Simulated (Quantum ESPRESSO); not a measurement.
# Collinear magnetic orders of NaNiO2 with Quantum ESPRESSO, part 2 of 3

A self-consistent run ends on one state, which hangs on the start. Several orders of NaNiO2 are started in Quantum ESPRESSO and their energies compared.

Quantum ESPRESSO 7.5; PBE with U = 3.6 eV on Ni d (ortho-atomic projectors); plane waves with GBRV 1.5 PBE potentials, no spin-orbit coupling.

So far, absolute magnetization (μB): step 2 (run 1, typed as ferro +) 1.14.

## Step 3: Start 2: antiferro q=(1/2,1/2,0) +−

This order needs a doubled cell of 8 atoms. The wavevector q is in fractions of the reciprocal vectors of the crystal's primitive cell, as the cells of these inputs are built from it; moments change sign between cells as cos(2π q·R).

The input, pw.in:

```
&CONTROL
  calculation = 'scf'
  prefix = 'pwscf'
  outdir = './tmp'
  pseudo_dir = './pseudo'
  disk_io = 'nowf'
/
&SYSTEM
  ibrav = 0
  celldm(1) = 8
  nat = 8
  ntyp = 4
  ecutwfc = 40
  ecutrho = 280
  nbnd = 51
  occupations = 'smearing'
  smearing = 'fd'
  degauss = 0.00999582
  nspin = 2
  starting_magnetization(1) = 0
  starting_magnetization(2) = 0.1111
  starting_magnetization(3) = -0.1111
  starting_magnetization(4) = 0
/
&ELECTRONS
  conv_thr = 1.6d-08
  electron_maxstep = 150
  mixing_beta = 0.3
/
ATOMIC_SPECIES
Na     22.9898 na_pbe_v1.5.uspp.F.UPF
Ni1    58.6934 ni_pbe_v1.4.uspp.F.UPF
Ni2    58.6934 ni_pbe_v1.4.uspp.F.UPF
O      15.9990 o_pbe_v1.2.uspp.F.UPF
CELL_PARAMETERS alat
   1.2590300305319   -0.6755770895537    0.0000000000000
   1.2590300305319    0.0000000000000    0.0000000000000
  -0.4624299811257    0.0000000000000    1.2368251669807
ATOMIC_POSITIONS crystal
Na      0.0000000000    0.5000000000    0.5000000000
Na      0.5000000000    0.5000000000    0.5000000000
Ni1     0.0000000000    0.0000000000    0.0000000000
Ni2     0.5000000000    0.0000000000    0.0000000000
O       0.0000000000    0.2780000000    0.7950000000
O       0.5000000000    0.2780000000    0.7950000000
O       0.0000000000    0.7220000000    0.2050000000
O       0.5000000000    0.7220000000    0.2050000000
K_POINTS automatic
4 8 4 0 0 0
HUBBARD {ortho-atomic}
U Ni1-3d 3.6000
U Ni2-3d 3.6000
```

Command:

```console
> OMP_NUM_THREADS=1 mpirun -n 4 pw.x -nk 4 -in pw.in > pw.out
```

The log of the run:

```text
[banner, memory and clock lines left out]
Program PWSCF v.7.5 starts

     Message from routine setup:
     using ibrav=0 with symmetry is DISCOURAGED, use correct ibrav instead

     bravais-lattice index     =            0
     lattice parameter (alat)  =       8.0000  a.u.
     unit-cell volume          =     538.6284 (a.u.)^3
     number of atoms/cell      =            8
     number of atomic types    =            4
     number of electrons       =        78.00
     number of Kohn-Sham states=           51
     kinetic-energy cutoff     =      40.0000  Ry
     charge density cutoff     =     280.0000  Ry
     scf convergence threshold =      1.6E-08
     mixing beta               =       0.3000
     number of iterations used =            8  plain     mixing
     Exchange-correlation= SLA  PW   PBE  PBE
                           (   1   4   3   4   0   0   0)
     Hubbard projectors: ortho-atomic
     Hubbard parameters of DFT+U (Dudarev formulation) in eV:
     U(Ni1-3d) =  3.6000
     U(Ni2-3d) =  3.6000

     Internal variables: lda_plus_u =T, lda_plus_u_kind = 0

     Internal variables: orbital_resolved =F, hub_pot_fix =F, apply_U = F

     celldm(1)=   8.000000  celldm(2)=   0.000000  celldm(3)=   0.000000
     celldm(4)=   0.000000  celldm(5)=   0.000000  celldm(6)=   0.000000

     crystal axes: (cart. coord. in units of alat)
               a(1) = (   1.259030  -0.675577   0.000000 )
               a(2) = (   1.259030   0.000000   0.000000 )
               a(3) = (  -0.462430   0.000000   1.236825 )

     reciprocal axes: (cart. coord. in units 2 pi/alat)
               b(1) = (  0.000000 -1.480216  0.000000 )
               b(2) = (  0.794262  1.480216  0.296962 )
               b(3) = ( -0.000000  0.000000  0.808522 )

     PseudoPot. # 1 for Na read from file:
     na_pbe_v1.5.uspp.F.UPF
     Pseudo is Ultrasoft, Zval =  9.0

     PseudoPot. # 2 for Ni read from file:
     ni_pbe_v1.4.uspp.F.UPF
     Pseudo is Ultrasoft + core correction, Zval = 18.0

     PseudoPot. # 3 for Ni read from file:
     ni_pbe_v1.4.uspp.F.UPF
     Pseudo is Ultrasoft + core correction, Zval = 18.0

     PseudoPot. # 4 for O  read from file:
     o_pbe_v1.2.uspp.F.UPF
     Pseudo is Ultrasoft + core correction, Zval =  6.0

     atomic species   valence    mass     pseudopotential
     Na                9.00    22.98980     Na( 1.00)
     Ni1              18.00    58.69340     Ni( 1.00)
     Ni2              18.00    58.69340     Ni( 1.00)
     O                 6.00    15.99900     O ( 1.00)

     Starting magnetic structure
     atomic species   magnetization
     Na              0.000
     Ni1             0.111
     Ni2            -0.111
     O               0.000

      4 Sym. Ops., with inversion, found

   Cartesian axes

     site n.     atom                  positions (alat units)
         1        Na     tau(   1) = (   0.3983000   0.0000000   0.6184126  )
         2        Na     tau(   2) = (   1.0278150  -0.3377885   0.6184126  )
         3        Ni1    tau(   3) = (   0.0000000   0.0000000   0.0000000  )
         4        Ni2    tau(   4) = (   0.6295150  -0.3377885   0.0000000  )
         5        O      tau(   5) = (  -0.0176215   0.0000000   0.9832760  )
         6        O      tau(   6) = (   0.6118935  -0.3377885   0.9832760  )
         7        O      tau(   7) = (   0.8142215   0.0000000   0.2535492  )
         8        O      tau(   8) = (   1.4437366  -0.3377885   0.2535492  )

     number of k points=    46  Fermi-Dirac smearing, width (Ry)=  0.0100
                       cart. coord. in units 2pi/alat
        k(    1) = (   0.0000000   0.0000000   0.0000000), wk =   0.0078125
        k(    2) = (   0.0000000   0.0000000   0.2021304), wk =   0.0156250
        k(    3) = (   0.0000000   0.0000000  -0.4042609), wk =   0.0078125
        k(    4) = (   0.0992828   0.1850270   0.0371203), wk =   0.0312500
        k(    5) = (   0.0992828   0.1850270   0.2392507), wk =   0.0312500
        [... 41 further k-points ...]

     Dense  grid:    42695 G-vectors     FFT dimensions: (  64,  54,  60)

     Smooth grid:    18387 G-vectors     FFT dimensions: (  48,  45,  45)

     Check: negative core charge=   -0.000009
     Generating pointlists ...
     new r_m :   0.2232 (alat units)  1.7858 (a.u.) for type    1
     new r_m :   0.1902 (alat units)  1.5212 (a.u.) for type    2
     new r_m :   0.1902 (alat units)  1.5212 (a.u.) for type    3
     new r_m :   0.1902 (alat units)  1.5212 (a.u.) for type    4

     Initial potential from superposition of free atoms

     starting charge      73.9874, renormalised to      78.0000

     STARTING HUBBARD OCCUPATIONS:

     =================== HUBBARD OCCUPATIONS ===================
     ------------------------ ATOM    3 ------------------------
     Tr[ns(  3)] (up, down, total) =   5.00000  3.00000  8.00000
     Atomic magnetic moment for atom   3 =   2.00000
     [... lines left out ...]
     ------------------------ ATOM    4 ------------------------
     Tr[ns(  4)] (up, down, total) =   3.00000  5.00000  8.00000
     Atomic magnetic moment for atom   4 =  -2.00000
     [... lines left out ...]
     Number of occupied Hubbard levels =   16.0000

     Atomic wfc used for Hubbard projectors are orthogonalized

     Starting wfcs are   52 randomized atomic wfcs

     Self-consistent Calculation

     iteration #  1     ecut=    40.00 Ry     beta= 0.30
     Davidson diagonalization with overlap
     ethr =  1.00E-02,  avg # of iterations =  5.6

     =================== HUBBARD OCCUPATIONS ===================
     ------------------------ ATOM    3 ------------------------
     Tr[ns(  3)] (up, down, total) =   4.44392  1.53816  5.98208
     Atomic magnetic moment for atom   3 =   2.90575
     [... lines left out ...]
     ------------------------ ATOM    4 ------------------------
     Tr[ns(  4)] (up, down, total) =   1.53756  4.44359  5.98115
     Atomic magnetic moment for atom   4 =  -2.90602
     [... lines left out ...]
     Number of occupied Hubbard levels =   11.9632

     total energy              =   -1000.30413573 Ry
     estimated scf accuracy    <      22.36792082 Ry

     total magnetization       =    -0.00 Bohr mag/cell
     absolute magnetization    =     6.05 Bohr mag/cell

     iteration #  2     ecut=    40.00 Ry     beta= 0.30
     Davidson diagonalization with overlap
     ethr =  1.00E-02,  avg # of iterations =  3.1

     total energy              =   -1004.42573065 Ry
     estimated scf accuracy    <      15.20506029 Ry

     total magnetization       =    -0.00 Bohr mag/cell
     absolute magnetization    =     0.73 Bohr mag/cell

     [... further iterations left out ...]

     iteration # 19     ecut=    40.00 Ry     beta= 0.30
     Davidson diagonalization with overlap
     ethr =  4.48E-11,  avg # of iterations =  1.3

     total energy              =   -1006.29580344 Ry
     estimated scf accuracy    <       0.00000002 Ry

     total magnetization       =    -0.00 Bohr mag/cell
     absolute magnetization    =     2.57 Bohr mag/cell

     iteration # 20     ecut=    40.00 Ry     beta= 0.30
     Davidson diagonalization with overlap
     ethr =  2.16E-11,  avg # of iterations =  2.0

     Magnetic moment per site  (integrated on atomic sphere of radius R)
     atom   1 (R=0.223)  charge=  7.9743  magn=  0.0025
     atom   2 (R=0.223)  charge=  7.9743  magn= -0.0025
     atom   3 (R=0.190)  charge= 15.2807  magn=  0.9326
     atom   4 (R=0.190)  charge= 15.2806  magn= -0.9326
     atom   5 (R=0.190)  charge=  5.3251  magn=  0.1320
     atom   6 (R=0.190)  charge=  5.3251  magn= -0.1320
     atom   7 (R=0.190)  charge=  5.3251  magn=  0.1320
     atom   8 (R=0.190)  charge=  5.3251  magn= -0.1320

     End of self-consistent calculation

     =================== HUBBARD OCCUPATIONS ===================
     ------------------------ ATOM    3 ------------------------
     Tr[ns(  3)] (up, down, total) =   4.57510  3.62776  8.20286
     Atomic magnetic moment for atom   3 =   0.94734
     [... lines left out ...]
     ------------------------ ATOM    4 ------------------------
     Tr[ns(  4)] (up, down, total) =   3.62776  4.57508  8.20284
     Atomic magnetic moment for atom   4 =  -0.94732
     [... lines left out ...]
     Number of occupied Hubbard levels =   16.4057

     [... lines left out ...]
     the Fermi energy is     8.9936 ev

!    total energy              =   -1006.29580361 Ry
     estimated scf accuracy    <          4.2E-09 Ry
     smearing contrib. (-TS)   =      -0.00461776 Ry
     internal energy E=F+TS    =   -1006.29118585 Ry

     The total energy is F=E-TS. E is the sum of the following terms:
     one-electron contribution =    -690.80978790 Ry
     hartree contribution      =     383.11842930 Ry
     xc contribution           =    -129.05732066 Ry
     ewald contribution        =    -569.73519448 Ry
     Hubbard energy            =       0.19268790 Ry

     total magnetization       =     0.00 Bohr mag/cell
     absolute magnetization    =     2.57 Bohr mag/cell

     convergence has been achieved in  20 iterations
```

It took 2.9 min on 4 MPI ranks of Arm Neoverse V1, shared host; peak memory 0.74 GiB; 12 min of CPU time.

Spin moment in the atom's sphere by atom:

```
atom  spin moment in the atom's sphere (μB)
 Na1                                  0.003
 Na2                                 -0.003
 Ni3                                  0.933
 Ni4                                 -0.933
  O5                                  0.132
  O6                                 -0.132
  O7                                  0.132
  O8                                 -0.132
```

This step gave:

| Item | Value |
| --- | --- |
| smearing term TS | 0.06283 eV |
| magnetization | 0 μB |
| absolute magnetization | 2.574 μB |
| final state | antiferromagnetic |

Spin density in the bc plane at fractional x = 0.000, with atoms of Na and Ni and O within 0.2 Å of it.

Values in e/Å³, 15 rows by 15 columns, each cell a mean:
```
2.6 1.2 0.1 0.0 0.0 0.0 0.0 0.0 0.0 0.0 0.0 0.0 0.0 0.1 0.9
0.2 0.1 0.0 0.0 0.1 0.1 0.0 0.0 0.0 0.0 0.0 0.0 0.0 0.1 0.0
0.0 0.0 0.0 0.2 0.3 0.1 0.0 0.0 0.0 0.0 0.0 0.0 0.0 0.0 0.0
0.0 0.0 0.1 0.2 0.2 0.1 0.0 0.0 0.0 0.0 0.0 0.0 0.0 0.0 0.0
0.0 0.0 0.0 0.0 0.0 0.0 0.0 0.0 0.0 0.0 0.0 0.0 0.0 0.0 0.0
0.0 0.0 0.0 0.0 0.0 0.0 0.0 0.0 0.0 0.0 0.0 0.0 0.0 0.0 0.0
0.0 0.0 0.0 0.0 0.0 0.0 0.0 0.0 0.0 0.0 0.0 0.0 0.0 0.0 0.0
0.0 0.0 0.0 0.0 0.0 0.0 0.0 0.0 0.0 0.0 0.0 0.0 0.0 0.0 0.0
0.0 0.0 0.0 0.0 0.0 0.0 0.0 0.0 0.0 0.0 0.0 0.0 0.0 0.0 0.0
0.0 0.0 0.0 0.0 0.0 0.0 0.0 0.0 0.0 0.0 0.0 0.0 0.0 0.0 0.0
0.0 0.0 0.0 0.0 0.0 0.0 0.0 0.0 0.0 0.0 0.1 0.1 0.1 0.0 0.0
0.0 0.0 0.0 0.0 0.0 0.0 0.0 0.0 0.0 0.1 0.2 0.3 0.1 0.0 0.0
0.0 0.0 0.0 0.0 0.0 0.0 0.0 0.0 0.0 0.0 0.2 0.2 0.1 0.0 0.1
0.5 0.3 0.0 0.0 0.0 0.0 0.0 0.0 0.0 0.0 0.0 0.0 0.0 0.1 0.8
2.9 0.7 0.1 0.0 0.0 0.0 0.0 0.0 0.0 0.0 0.0 0.0 0.0 0.4 3.0
```
Columns run along b (5.3 Å), rows up along c (5.6 Å). Atoms in or near the plane, at fractional coordinates: Na at (0.50, 0.50), Ni at (0.00, 0.00), O at (0.28, 0.80), O at (0.72, 0.20).

Valence density in the bc plane at fractional x = 0.000, with atoms of Na and Ni and O within 0.2 Å of it. It is the smooth field of the valence electrons, not physical close to the nuclei.

Ten steps, logarithmic in the rise over the least value, from '_' (0 e/Å³) to '@' (39 e/Å³), each cell a mean:
```
@@++....::::....________..++@@
==::..--====::..________..--++
....--++**++--..__________....
__..--++**==::________________
__..::----::__________________
____......__..::--::__________
____________==####==__________
__________..**@@%%--__________
__________..==**==..__________
____________....____..::::..__
__________________::==++==::__
________________..--****==::__
::::..__________..==++++--....
##**--..________..::--::..::++
@@%%--..________..........==%%
```
Columns run along b (5.3 Å), rows up along c (5.6 Å). Atoms in or near the plane, at fractional coordinates: Na at (0.50, 0.50), Ni at (0.00, 0.00), O at (0.28, 0.80), O at (0.72, 0.20).

## Step 4: Run 3 (antiferro q=(0,1/2,1/2) +−)

The cell is doubled to 8 atoms to hold this order.

The input, pw.in:

```
&CONTROL
  calculation = 'scf'
  prefix = 'pwscf'
  outdir = './tmp'
  pseudo_dir = './pseudo'
  disk_io = 'nowf'
/
&SYSTEM
  ibrav = 0
  celldm(1) = 8
  nat = 8
  ntyp = 4
  ecutwfc = 40
  ecutrho = 280
  nbnd = 51
  occupations = 'smearing'
  smearing = 'fd'
  degauss = 0.00999582
  nspin = 2
  starting_magnetization(1) = 0
  starting_magnetization(2) = 0.1111
  starting_magnetization(3) = -0.1111
  starting_magnetization(4) = 0
/
&ELECTRONS
  conv_thr = 1.6d-08
  electron_maxstep = 150
  mixing_beta = 0.3
/
ATOMIC_SPECIES
Na     22.9898 na_pbe_v1.5.uspp.F.UPF
Ni1    58.6934 ni_pbe_v1.4.uspp.F.UPF
Ni2    58.6934 ni_pbe_v1.4.uspp.F.UPF
O      15.9990 o_pbe_v1.2.uspp.F.UPF
CELL_PARAMETERS alat
   0.6295150152660   -0.3377885447769    0.0000000000000
   1.2590300305319    0.6755770895537    0.0000000000000
   0.1670850341403    0.3377885447769    1.2368251669807
ATOMIC_POSITIONS crystal
Na      0.5000000000    0.0000000000    0.5000000000
Na      0.5000000000    0.5000000000    0.5000000000
Ni1     0.0000000000    0.0000000000    0.0000000000
Ni2     0.0000000000    0.5000000000    0.0000000000
O       0.2780000000    0.7415000000    0.7950000000
O       0.2780000000    0.2415000000    0.7950000000
O       0.7220000000    0.2585000000    0.2050000000
O       0.7220000000    0.7585000000    0.2050000000
K_POINTS automatic
8 4 4 0 0 0
HUBBARD {ortho-atomic}
U Ni1-3d 3.6000
U Ni2-3d 3.6000
```

The log of the run:

```text
     [... lines left out ...]
Program PWSCF v.7.5 starts
     [... lines left out ...]
     number of atoms/cell      =            8
     [... lines left out ...]
     number of electrons       =        78.00
     number of Kohn-Sham states=           51
     kinetic-energy cutoff     =      40.0000  Ry
     charge density cutoff     =     280.0000  Ry
     scf convergence threshold =      1.6E-08
     [... lines left out ...]
      2 Sym. Ops., with inversion, found
     [... lines left out ...]
     number of k points=    68  Fermi-Dirac smearing, width (Ry)=  0.0100
     [... lines left out ...]
     iteration # 19     ecut=    40.00 Ry     beta= 0.30
     [... lines left out ...]
     Magnetic moment per site  (integrated on atomic sphere of radius R)
     atom   1 (R=0.223)  charge=  7.9743  magn= -0.0024
     atom   2 (R=0.223)  charge=  7.9743  magn=  0.0024
     atom   3 (R=0.190)  charge= 15.2800  magn=  0.9082
     atom   4 (R=0.190)  charge= 15.2799  magn= -0.9082
     atom   5 (R=0.190)  charge=  5.3246  magn= -0.0812
     atom   6 (R=0.190)  charge=  5.3246  magn=  0.0812
     atom   7 (R=0.190)  charge=  5.3246  magn= -0.0812
     atom   8 (R=0.190)  charge=  5.3246  magn=  0.0812
     [... lines left out ...]
     Tr[ns(  3)] (up, down, total) =   4.56372  3.64039  8.20412
     [... lines left out ...]
     Tr[ns(  4)] (up, down, total) =   3.64040  4.56370  8.20410
     [... lines left out ...]
     the Fermi energy is     9.0082 ev
!    total energy              =   -1006.29561535 Ry
     estimated scf accuracy    <          8.5E-09 Ry
     smearing contrib. (-TS)   =      -0.00441038 Ry
     [... lines left out ...]
     total magnetization       =     0.00 Bohr mag/cell
     absolute magnetization    =     2.35 Bohr mag/cell
     convergence has been achieved in  19 iterations
```

Run time: 2.6 min. Hardware: 4 MPI ranks; peak memory 0.75 GiB.

Spin moment in the atom's sphere by atom:

```csv
atom,spin moment in the atom's sphere (μB)
Na1,-0.002
Na2,0.002
Ni3,0.908
Ni4,-0.908
O5,-0.081
O6,0.081
O7,-0.081
O8,0.081
```

Numbers from this step:

```yaml
smearing_term_ts: 0.06001 eV
magnetization: 0 μB
absolute_magnetization: 2.353 μB
final_state: antiferromagnetic
```

## Step 5: Start 4: antiferro q=(1/2,1/2,1/2) +−

This order needs a doubled cell of 8 atoms.

The input, pw.in:

```
&CONTROL
  calculation = 'scf'
  prefix = 'pwscf'
  outdir = './tmp'
  pseudo_dir = './pseudo'
  disk_io = 'nowf'
/
&SYSTEM
  ibrav = 0
  celldm(1) = 8
  nat = 8
  ntyp = 4
  ecutwfc = 40
  ecutrho = 280
  nbnd = 51
  occupations = 'smearing'
  smearing = 'fd'
  degauss = 0.00999582
  nspin = 2
  starting_magnetization(1) = 0
  starting_magnetization(2) = 0.1111
  starting_magnetization(3) = -0.1111
  starting_magnetization(4) = 0
/
&ELECTRONS
  conv_thr = 1.6d-08
  electron_maxstep = 150
  mixing_beta = 0.3
/
ATOMIC_SPECIES
Na     22.9898 na_pbe_v1.5.uspp.F.UPF
Ni1    58.6934 ni_pbe_v1.4.uspp.F.UPF
Ni2    58.6934 ni_pbe_v1.4.uspp.F.UPF
O      15.9990 o_pbe_v1.2.uspp.F.UPF
CELL_PARAMETERS alat
   1.2590300305319   -0.6755770895537    0.0000000000000
   1.2590300305319    0.0000000000000    0.0000000000000
   0.1670850341403   -0.3377885447769    1.2368251669807
ATOMIC_POSITIONS crystal
Na      0.7500000000    0.5000000000    0.5000000000
Na      0.2500000000    0.5000000000    0.5000000000
Ni1     0.0000000000    0.0000000000    0.0000000000
Ni2     0.5000000000    0.0000000000    0.0000000000
O       0.6025000000    0.2780000000    0.7950000000
O       0.1025000000    0.2780000000    0.7950000000
O       0.8975000000    0.7220000000    0.2050000000
O       0.3975000000    0.7220000000    0.2050000000
K_POINTS automatic
4 8 4 0 0 0
HUBBARD {ortho-atomic}
U Ni1-3d 3.6000
U Ni2-3d 3.6000
```

The log of the run:

```text
     [... lines left out ...]
Program PWSCF v.7.5 starts
     [... lines left out ...]
     number of atoms/cell      =            8
     [... lines left out ...]
     number of electrons       =        78.00
     number of Kohn-Sham states=           51
     kinetic-energy cutoff     =      40.0000  Ry
     charge density cutoff     =     280.0000  Ry
     scf convergence threshold =      1.6E-08
     [... lines left out ...]
      4 Sym. Ops., with inversion, found
     [... lines left out ...]
     number of k points=    56  Fermi-Dirac smearing, width (Ry)=  0.0100
     [... lines left out ...]
     iteration # 20     ecut=    40.00 Ry     beta= 0.30
     [... lines left out ...]
     Magnetic moment per site  (integrated on atomic sphere of radius R)
     atom   1 (R=0.223)  charge=  7.9743  magn=  0.0000
     atom   2 (R=0.223)  charge=  7.9743  magn=  0.0000
     atom   3 (R=0.190)  charge= 15.2802  magn=  0.9287
     atom   4 (R=0.190)  charge= 15.2802  magn= -0.9288
     atom   5 (R=0.190)  charge=  5.3251  magn= -0.1332
     atom   6 (R=0.190)  charge=  5.3251  magn=  0.1332
     atom   7 (R=0.190)  charge=  5.3251  magn=  0.1332
     atom   8 (R=0.190)  charge=  5.3251  magn= -0.1332
     [... lines left out ...]
     Tr[ns(  3)] (up, down, total) =   4.57316  3.62980  8.20296
     [... lines left out ...]
     Tr[ns(  4)] (up, down, total) =   3.62978  4.57317  8.20295
     [... lines left out ...]
     the Fermi energy is     8.9967 ev
!    total energy              =   -1006.29567881 Ry
     estimated scf accuracy    <          4.0E-09 Ry
     smearing contrib. (-TS)   =      -0.00459180 Ry
     [... lines left out ...]
     total magnetization       =    -0.00 Bohr mag/cell
     absolute magnetization    =     2.57 Bohr mag/cell
     convergence has been achieved in  20 iterations
```

Wall time 3.5 min (4 MPI ranks); peak memory 0.79 GiB.

Read from the output:

* smearing term TS: 0.06247 eV
* magnetization: 0 μB
* absolute magnetization: 2.571 μB
* final state: antiferromagnetic
* largest moment: 0.9288 μB

(Continued in part 3 of 3.)

[Logs and program files are shortened in this print: banners, set-up blocks, solver, clock and traceback lines can be left out without a mark of their own.]

[Logs are printed without paths, hosts, clocks, repeated set-up lines and the standing remarks that a program may print on its own settings, such as how far it seeks lower states.]

[Hosts, paths, dates, database ids (printed as entryN), source tags and the programs' standing remarks are cut or masked in the printed files.]

[Where a cell is said to come from a database of computed structures, the database is the Materials Project.]
